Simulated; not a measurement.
# Bands by layer and vacuum level of the (110) face of CsCl-type AlRu (20-atom slab)

How far below the vacuum do the levels of the (110) face of CsCl-type AlRu (20-atom slab) lie, and where along the normal do they sit?

Program: an electronic-structure code. Level of theory: DFT, PBEsol, plane-wave PAW, scalar-relativistic; PAW set soft_1. Results are calculated unless marked as measured.

### Step 1. Set-up

The cell holds 20 atoms: 10 Al and 10 Ru. Cell: a = 2.992 Å, b = 4.231 Å, c = 35.038 Å, α = 90.0°, β = 90.0°, γ = 90.0°. It derives from AlRu. How the cell was made: stoichiometric; both faces alike; atoms in the cell: 20. Regions: L1, 2 atoms (1 Al and 1 Ru); L2, 2 atoms (1 Al and 1 Ru); L3, 2 atoms (1 Ru and 1 Al); mid, 4 atoms (2 Al and 2 Ru); rest, 10 atoms (5 Al and 5 Ru). Vacuum lies along c.

### Step 2. Relaxing the atoms

The cut or typed positions aren't at rest, and spectra shift with geometry, so the relaxation comes first. 8 atoms are held to stand for the bulk.

input.yaml

```yaml
crystal:
  lattice:
    - [2.9916, 0.0, 0.0]
    - [0.0, 4.2307612932, 0.0]
    - [0.0, 0.0, 35.0384258194]
  atoms:
    - { symbol: Al, position: [1.0, 0.0, 0.77167924] }
    - { symbol: Ru, position: [0.5, 0.5, 0.77167924] }
    - { symbol: Al, position: [1.0, 0.5, 0.711306076] }
    - { symbol: Ru, position: [0.5, 0.0, 0.711306076] }
    - { symbol: Al, position: [1.0, 0.0, 0.650932911] }
    - { symbol: Ru, position: [0.5, 0.5, 0.650932911] }
    - { symbol: Al, position: [1.0, 0.5, 0.590559747] }
    - { symbol: Ru, position: [0.5, 0.0, 0.590559747] }
    - { symbol: Al, position: [1.0, 0.0, 0.530186582] }
    - { symbol: Ru, position: [0.5, 0.5, 0.530186582] }
    - { symbol: Al, position: [1.0, 0.5, 0.469813418] }
    - { symbol: Ru, position: [0.5, 0.0, 0.469813418] }
    - { symbol: Al, position: [1.0, 0.0, 0.409440253] }
    - { symbol: Ru, position: [0.5, 0.5, 0.409440253] }
    - { symbol: Ru, position: [0.5, 0.0, 0.349067089] }
    - { symbol: Al, position: [1.0, 0.5, 0.349067089] }
    - { symbol: Al, position: [1.0, 0.0, 0.288693924] }
    - { symbol: Ru, position: [0.5, 0.5, 0.288693924] }
    - { symbol: Ru, position: [0.5, 0.0, 0.22832076] }
    - { symbol: Al, position: [1.0, 0.5, 0.22832076] }
kpoints:
  mp_grid: { grid: [10, 8, 1] }
scf:
  occupations: { method: fermi_dirac, width: 0.05 }
  n_extra_bands: 16
hamiltonian:
  xc: pbesol
  pseudopotentials: { kind: paw, paw: { folder: soft_1 }, xc_functional: pbe }
output:
  forces: true
  write_potential: true
  volumetric_format: []
relax:
  f_tol: 0.03
  max_steps: 45
  constraints: [{ sites: [6, 7, 8, 9, 10, 11, 12, 13] }]
```

Started as:

```sh
dft run input.yaml --threads 4 --pin off --max-ram 11264MiB --backend cpu --events-out ev --progress --plain --runs-dir out
```

Numbers of over 12 decimals in the logs are rounded to 6 here.

Output:

```text
scf.n_extra_bands = 16 over 95 filled bands (N_el = 190.0): the run solves 111 bands
Engine: dft, x86_64-unknown-linux-gnu
Pseudopotentials: kind: paw
Pseudopotential: Al, paw, valence charge 3, recommended cutoff 420 eV (normal), soft_1/Al.paw
Pseudopotential: Ru, paw, valence charge 16, recommended cutoff 420 eV (normal), soft_1/Ru.paw
Functional definition: PBEsol
  exchange = pbesol_x
  correlation = pbesol_c
Crystal: 20 atoms, lattice volume = 443.472 Å³
Basis set: ecut = 420 eV, 8575 PW (Γ), exchange–correlation on 40×60×480 points (8 copies of the dense FFT grid, shifted against one another)
Bands: 111, of which v1, the nominal top of the filled ones, is band 95 counted from 1 (94 counted from 0)
Symmetry: 8 space group operations
Space group: Pmma (ITA 51), of the structure as read, at distance tolerance 7.6e-5 Å
k-points: 30 of 80
Non-local potential: Al, projectors of the file, l = 0: 2, l = 1: 2, l = 2: 1
Non-local potential: Ru, projectors of the file, l = 0: 3, l = 1: 2, l = 2: 2, l = 3: 1
PAW form: soft (Blöchl's): semilocal exchange-correlation on the pseudo side does not see the compensation charge
PAW frozen core: Al, regenerated for the run's functional, and the local potential with it (the file was generated under x = pbe(κ = 0.804, μ = 0.219515), c = pbe(β = 0.066725))
PAW frozen core: Ru, regenerated for the run's functional, and the local potential with it (the file was generated under x = pbe(κ = 0.804, μ = 0.219515), c = pbe(β = 0.066725))
PAW one-centre angular grid: Al, 110 points (default); XC on 64 Gauss nodes
PAW one-centre angular grid: Ru, 590 points (default); XC on 64 Gauss nodes
Initial density: superposition of atomic densities (neutral atoms: chi_scale 0, normalization atom)
Initial wavefunctions: pseudopotential atomic-orbital guess
Functional: x = pbesol(κ = 0.804, μ = 0.123457), c = pbesol(β = 0.046)
SCF iter   1: F=—  HF=-63429.729643 eV  |F-HF|=—  |Δ(HF+E_count)|=         —  Δρ=8.44e-2  dr2=1.88e2  ethr=3.10e-3  ⟨swp⟩=8.8  Hψ=15624  notcnv=0  defer=37
preconditioner: auto → LDOS  [metal: Δε(μ)=0.011 eV  Ē_g=5.287 eV  σ=0.050 eV  W_gap=0.05  n_scr=94 (ndim 8)  ℏωp=18.5 eV  f_vac=0.348  D(μ)=14.95/eV (n_scr^D=102)  β→1.0]
SCF iter   2: F=—  HF=-63426.220690 eV  |F-HF|=—  |Δ(HF+E_count)|=    3.51e0  Δρ=7.71e-2  dr2=3.87e1  ethr=3.10e-3  ⟨swp⟩=4.2  Hψ=8934  notcnv=0  defer=128
SCF iter   3: F=—  HF=-63419.848919 eV  |F-HF|=—  |Δ(HF+E_count)|=    6.37e0  Δρ=1.43e-2  dr2=2.75e0  ethr=3.10e-3  ⟨swp⟩=3.4  Hψ=7979  notcnv=0  defer=119
SCF iter   4: F=—  HF=-63419.528500 eV  |F-HF|=—  |Δ(HF+E_count)|=   3.20e-1  Δρ=2.88e-3  dr2=8.06e-2  ethr=1.45e-3  ⟨swp⟩=2.3  Hψ=5494  notcnv=0  defer=114
SCF iter   5: F=—  HF=-63419.517292 eV  |F-HF|=—  |Δ(HF+E_count)|=   1.12e-2  Δρ=9.36e-4  dr2=1.44e-2  ethr=4.24e-5  ⟨swp⟩=3.2  Hψ=7159  notcnv=0  defer=114
SCF iter   6: F=—  HF=-63419.517589 eV  |F-HF|=—  |Δ(HF+E_count)|=   2.97e-4  Δρ=4.20e-4  dr2=1.35e-3  ethr=7.57e-6  ⟨swp⟩=2.1  Hψ=4540  notcnv=0  defer=114
SCF iter   7: F=—  HF=-63419.517489 eV  |F-HF|=—  |Δ(HF+E_count)|=   1.00e-4  Δρ=1.16e-4  dr2=9.03e-5  ethr=7.12e-7  ⟨swp⟩=2.0  Hψ=4775  notcnv=0  defer=114
SCF iter   8: F=—  HF=-63419.517509 eV  |F-HF|=—  |Δ(HF+E_count)|=   2.02e-5  Δρ=4.78e-5  dr2=2.44e-5  ethr=1.18e-8  ⟨swp⟩=13.7  Hψ=36192  notcnv=0
SCF iter   9: F=-63419.517510 eV  HF=-63419.517512 eV  |F-HF|=1.29e-6  |Δ(HF+E_count)|=   2.71e-6  Δρ=1.64e-5  dr2=2.56e-6  ethr=1.18e-8  ⟨swp⟩=12.6  Hψ=29555  notcnv=0
SCF 1 converged in 9 iterations: F = -63419.517510 eV  dr2 = 2.56e-6
  greatest PAW one-centre occupation: 1.000 electrons in one spin orbital (limit 2), on the Ru atom at site 13 (counted from 0), in its partial waves of l = 0
relax step   1: F+E_penalty+E_count = -63419.51751031 eV  Δ(F+E_penalty+E_count) = +0.000e0 eV  max|allowed force component| = 3.433e-1 eV/Å  Δτ_max = 0.0000 Å  (9 SCF iters, dr2 threshold 2.25e-5 eV, accepted)
Initial density: handed on by an earlier stage of this run
Initial wavefunctions: those handed on with the density
iter 1 solved again at ethr=1.23e-3 eV; its pass at ethr=3.10e-3 eV (dr2=2.35e0 eV) is discarded
SCF iter   1: F=—  HF=-63419.611374 eV  |F-HF|=—  |Δ(HF+E_count)|=         —  Δρ=8.26e-3  dr2=2.10e0  ethr=1.23e-3  ⟨swp⟩=1.2  Hψ=11032  notcnv=0  defer=99
preconditioner: auto → LDOS  [metal: Δε(μ)=0.013 eV  Ē_g=4.936 eV  σ=0.050 eV  W_gap=0.07  n_scr=94 (ndim 8)  ℏωp=18.5 eV  f_vac=0.360  D(μ)=17.27/eV (n_scr^D=144)  β→1.0]
SCF iter   2: F=—  HF=-63419.568086 eV  |F-HF|=—  |Δ(HF+E_count)|=   4.33e-2  Δρ=2.92e-3  dr2=6.67e-2  ethr=1.10e-3  ⟨swp⟩=2.0  Hψ=3745  notcnv=0  defer=100
SCF iter   3: F=—  HF=-63419.561001 eV  |F-HF|=—  |Δ(HF+E_count)|=   7.08e-3  Δρ=2.09e-3  dr2=4.43e-2  ethr=3.51e-5  ⟨swp⟩=3.0  Hψ=7653  notcnv=0  defer=111
SCF iter   4: F=—  HF=-63419.551766 eV  |F-HF|=—  |Δ(HF+E_count)|=   9.24e-3  Δρ=4.11e-4  dr2=1.90e-3  ethr=2.33e-5  ⟨swp⟩=2.1  Hψ=5990  notcnv=0  defer=111
SCF iter   5: F=—  HF=-63419.551641 eV  |F-HF|=—  |Δ(HF+E_count)|=   1.24e-4  Δρ=1.94e-4  dr2=4.71e-4  ethr=9.98e-7  ⟨swp⟩=2.5  Hψ=5577  notcnv=0  defer=112
SCF iter   6: F=—  HF=-63419.551638 eV  |F-HF|=—  |Δ(HF+E_count)|=   3.56e-6  Δρ=5.74e-5  dr2=3.89e-5  ethr=2.48e-7  ⟨swp⟩=1.6  Hψ=3759  notcnv=0  defer=112
SCF iter   7: F=-63419.551641 eV  HF=-63419.551640 eV  |F-HF|=8.86e-7  |Δ(HF+E_count)|=   2.45e-6  Δρ=1.70e-5  dr2=1.58e-6  ethr=3.88e-9  ⟨swp⟩=13.1  Hψ=33574  notcnv=0
SCF 2 converged in 7 iterations: F = -63419.551641 eV  dr2 = 1.58e-6
  Residual-converged pass: ⟨swp⟩=1.0  Hψ=3451  notcnv=0  max |occ|·‖R‖ = 7.0e-9 eV (tolerance 1.0e-8 eV)  dr2=1.58e-6  dr2_onsite=5.40e-8  max |Δocc| = 1.6e-10
  greatest PAW one-centre occupation: 1.000 electrons in one spin orbital (limit 2), on the Ru atom at site 14 (counted from 0), in its partial waves of l = 0
relax step   2: F+E_penalty+E_count = -63419.55164108 eV  Δ(F+E_penalty+E_count) = -3.413e-2 eV  max|allowed force component| = 6.510e-2 eV/Å  Δτ_max = 0.1030 Å  (7 SCF iters, dr2 threshold 7.37e-6 eV, accepted)
SCF iter   1: F=—  HF=-63419.553334 eV  |F-HF|=—  |Δ(HF+E_count)|=         —  Δρ=8.65e-4  dr2=2.17e-2  ethr=1.12e-4  ⟨swp⟩=2.8  Hψ=5499  notcnv=0  defer=114
preconditioner: auto → LDOS  [metal: Δε(μ)=0.016 eV  Ē_g=4.924 eV  σ=0.050 eV  W_gap=0.08  n_scr=94 (ndim 8)  ℏωp=18.5 eV  f_vac=0.358  D(μ)=17.07/eV (n_scr^D=140)  β→1.0]
SCF iter   2: F=—  HF=-63419.552818 eV  |F-HF|=—  |Δ(HF+E_count)|=   5.16e-4  Δρ=2.74e-4  dr2=7.26e-4  ethr=1.14e-5  ⟨swp⟩=1.2  Hψ=3863  notcnv=0  defer=114
SCF iter   3: F=—  HF=-63419.552773 eV  |F-HF|=—  |Δ(HF+E_count)|=   4.52e-5  Δρ=1.87e-4  dr2=3.55e-4  ethr=3.82e-7  ⟨swp⟩=3.0  Hψ=7044  notcnv=0  defer=114
SCF iter   4: F=—  HF=-63419.552717 eV  |F-HF|=—  |Δ(HF+E_count)|=   5.56e-5  Δρ=3.99e-5  dr2=1.49e-5  ethr=1.87e-7  ⟨swp⟩=2.2  Hψ=5179  notcnv=0  defer=114
SCF iter   5: F=—  HF=-63419.552680 eV  |F-HF|=—  |Δ(HF+E_count)|=   3.65e-5  Δρ=1.47e-5  dr2=3.02e-6  ethr=7.85e-9  ⟨swp⟩=3.5  Hψ=7193  notcnv=0  defer=114
SCF iter   6: F=—  HF=-63419.552681 eV  |F-HF|=—  |Δ(HF+E_count)|=   6.43e-7  Δρ=4.79e-6  dr2=2.96e-7  ethr=1.59e-9  ⟨swp⟩=2.0  Hψ=4203  notcnv=0  defer=114
SCF iter   7: F=-63419.552681 eV  HF=-63419.552681 eV  |F-HF|=4.16e-8  |Δ(HF+E_count)|=   7.70e-8  Δρ=1.44e-6  dr2=1.41e-8  ethr=5.26e-11  ⟨swp⟩=10.9  Hψ=26033  notcnv=0
SCF 3 converged in 7 iterations: F = -63419.552681 eV  dr2 = 1.41e-8
relax step   3: F+E_penalty+E_count = -63419.55268126 eV  Δ(F+E_penalty+E_count) = -1.040e-3 eV  max|allowed force component| = 2.094e-2 eV/Å  Δτ_max = 0.0127 Å  (7 SCF iters, accepted)
NSCF: frozen V_eff on 30 k-points
the band table was solved once a step of the walk had ended and its energy, with any forces and stress, was formed, with the checks that follow a solve (17757 applications of the Hamiltonian). They found nothing against the state; the energy, forces and stress were not computed again (output.eigenvalues in the input reference)
WARN: The output density's exchange-correlation potential varies sharply where the density is thin. Do not read a vacuum level from v_tot or v_xc, or from such a field of the output density. On a cell that repeats whose density bears no net charge and no dipole along the vacuum's axis use v_es (v_loc + v_h of the components); under efield.dipole_correction with no amplitude use v_es + v_field, which holds any externa [...]
SCF converged after 7 iterations
Free energy (F): -63419.552681 eV
Harris-Foulkes:  -63419.552681 eV  (|F-HF|=4.16e-8)
Internal energy: -63419.411632 eV  (E = F + TS)
E sigma→0 (E₀):  -63419.482157 eV
Entropy (-TS):   -0.141049 eV (-7.052 meV/atom)
Fermi energy:    7.761113 eV
--- Per-component energies (eV) ---
  E_band       = -2778.016558
  E_kinetic    = 4871.787667
  E_local      = -261939.881217  (includes V_loc(G=0)·N_el)
  E_nonlocal   = 4277.864729
  E_hartree    = 127697.397896
  E_xc         = -2075.787678
  E_vxc        = -2452.394744  (∫ρ·V_xc dr)
  E_paw        = -38986.259499  (= ΣΔE_a)
  E_vpaw       = -2930.183945  (= ΣTr[D̂ρ^β])
  E_aug_tail   = 0.006447  (compensation charges beyond the density's cutoff)
  E_ewald      = 102732.735666
  E_core_change = 2.724358  (= ΣΔE_core)
  E_smearing   = -0.141049  (= −TS)
  E_closure    = 0.000000  (closes the sum)
  Σ components = -63419.552681   (vs F -63419.552681, Δ=0.00e0)
--- Forces (eV/Å), atoms counted from 1 ---
  atom   1  Al     0.00000000     0.00000000    -0.00307592
  atom   2  Ru    -0.00000000     0.00000000    -0.00225328
  atom   3  Al     0.00000000     0.00000000     0.02093765
  atom   4  Ru     0.00000000    -0.00000000    -0.00624570
  atom   5  Al     0.00000000     0.00000000    -0.00816080
  atom   6  Ru     0.00000000     0.00000000    -0.00295954
  atom   7  Al     0.00000000     0.00000000    -0.12095797
  atom   8  Ru     0.00000000     0.00000000    -0.11518939
  atom   9  Al     0.00000000     0.00000000    -0.00848130
  atom  10  Ru    -0.00000000     0.00000000     0.00594156
  atom  11  Al     0.00000000     0.00000000     0.00848130
  atom  12  Ru    -0.00000000     0.00000000    -0.00594156
  atom  13  Al     0.00000000     0.00000000     0.12095797
  atom  14  Ru     0.00000000     0.00000000     0.11518939
  atom  15  Ru     0.00000000     0.00000000     0.00295954
  atom  16  Al     0.00000000     0.00000000     0.00816080
  atom  17  Al     0.00000000     0.00000000    -0.02093765
  atom  18  Ru     0.00000000     0.00000000     0.00624570
  atom  19  Ru    -0.00000000     0.00000000     0.00225328
  atom  20  Al     0.00000000     0.00000000     0.00307592
  max |Σ_I F_I| component: 4.29e-17 eV/Å
--- Band table (eV; the first three rows and the last of 30) ---
  k-point 0: bands = [... 91 lower, 7.5563, 7.6602, 7.6685, 7.7129, 7.8294, 7.8334, 7.8720, 7.8762, ... 12 higher]
  k-point 1: bands = [... 91 lower, 7.5112, 7.5505, 7.6799, 7.7031, 7.7327, 7.8646, 7.8776, 7.9474, ... 12 higher]
  k-point 2: bands = [... 91 lower, 7.3483, 7.4963, 7.6288, 7.7944, 7.8206, 7.9375, 7.9622, 8.0392, ... 12 higher]
  k-point 29: bands = [... 91 lower, 7.4108, 7.4237, 7.4237, 7.8953, 7.8953, 8.2575, 8.2575, 8.4622, ... 12 higher]
--- Relaxed structure (3 steps of the walk, 3 accepted, 0 SCFs on fresh bases) ---
  F+E_penalty+E_count = -63419.55268126 eV   max|allowed force component| = 2.094e-2 eV/Å
  atoms:
    - { symbol: Al, position: [1.000000, 0.0, 0.769650] }
    - { symbol: Ru, position: [0.500000, 0.500000, 0.769100] }
    - { symbol: Al, position: [1.000000, 0.500000, 0.710000] }
    - { symbol: Ru, position: [0.500000, 0.0, 0.709827] }
    - { symbol: Al, position: [1.000000, 0, 0.650307] }
    - { symbol: Ru, position: [0.500000, 0.500000, 0.650513] }
    - { symbol: Al, position: [1.000000, 0.500000, 0.590559747] }
    - { symbol: Ru, position: [0.500000, 0.0, 0.590559747] }
    - { symbol: Al, position: [1.000000, 0.0, 0.530186582] }
    - { symbol: Ru, position: [0.500000, 0.500000, 0.530186582] }
    - { symbol: Al, position: [1.000000, 0.500000, 0.469813418] }
    - { symbol: Ru, position: [0.500000, 0.0, 0.469813418] }
    - { symbol: Al, position: [1.000000, 0.0, 0.409440253] }
    - { symbol: Ru, position: [0.500000, 0.500000, 0.409440253] }
    - { symbol: Ru, position: [0.500000, 0, 0.349487] }
    - { symbol: Al, position: [1.000000, 0.500000, 0.349693] }
    - { symbol: Al, position: [1.000000, 0.0, 0.290000] }
    - { symbol: Ru, position: [0.500000, 0.500000, 0.290173] }
    - { symbol: Ru, position: [0.500000, 0.0, 0.230900] }
    - { symbol: Al, position: [1.000000, 0.500000, 0.230350] }
```

Run time: 3 min. Hardware: 4 threads of Intel Xeon at 2.50GHz (Skylake/Cascade Lake), shared host; peak memory 1.9 GiB; 10 min of CPU time.

Step by step:

```tsv
step	energy less that of the first step (eV)	largest force component (eV/Å)
1	0.0000	0.3433
2	-0.0341	0.0651
3	-0.0352	0.0209
```

Forces are held to the 8 operations that the run works with; a distortion that breaks them can't arise in this run.

The atoms that moved most (Å):

```tsv
atom	dx	dy	dz	length
Ru2	0.000	0.000	-0.090	0.090
Ru19	0.000	0.000	0.090	0.090
Al1	0.000	0.000	-0.071	0.071
Al20	0.000	0.000	0.071	0.071
Ru4	0.000	0.000	-0.052	0.052
Ru18	0.000	0.000	0.052	0.052
Al3	0.000	0.000	-0.046	0.046
Al17	0.000	0.000	0.046	0.046
```

Numbers from this step:

* free energy: -63419.5527 eV
* energy at zero smearing: -63419.4822 eV
* smearing term TS: 0.1410 eV
* Fermi energy: 7.761 eV
* symmetry operations: 8
* work function, upper face: 4.792 eV
* work function, lower face: 4.792 eV

The relaxation ends 1.8 meV an atom lower, with a largest force component of 0.021 eV/Å on the free atoms.

(Part 1 of 3 ends here.)

[Logs are printed without paths, hosts, clocks, repeated set-up lines and the standing remarks that a program may print on its own settings, such as how far it seeks lower states.]

[Hosts, paths, dates, database ids (printed as entryN), source tags and the programs' standing remarks are cut or masked in the printed files.]

[Maps of the electrostatic potential energy from the program leave out the sawtooth potential of an applied field or a dipole correction, so their vacuum need not be flat; work functions include it.]
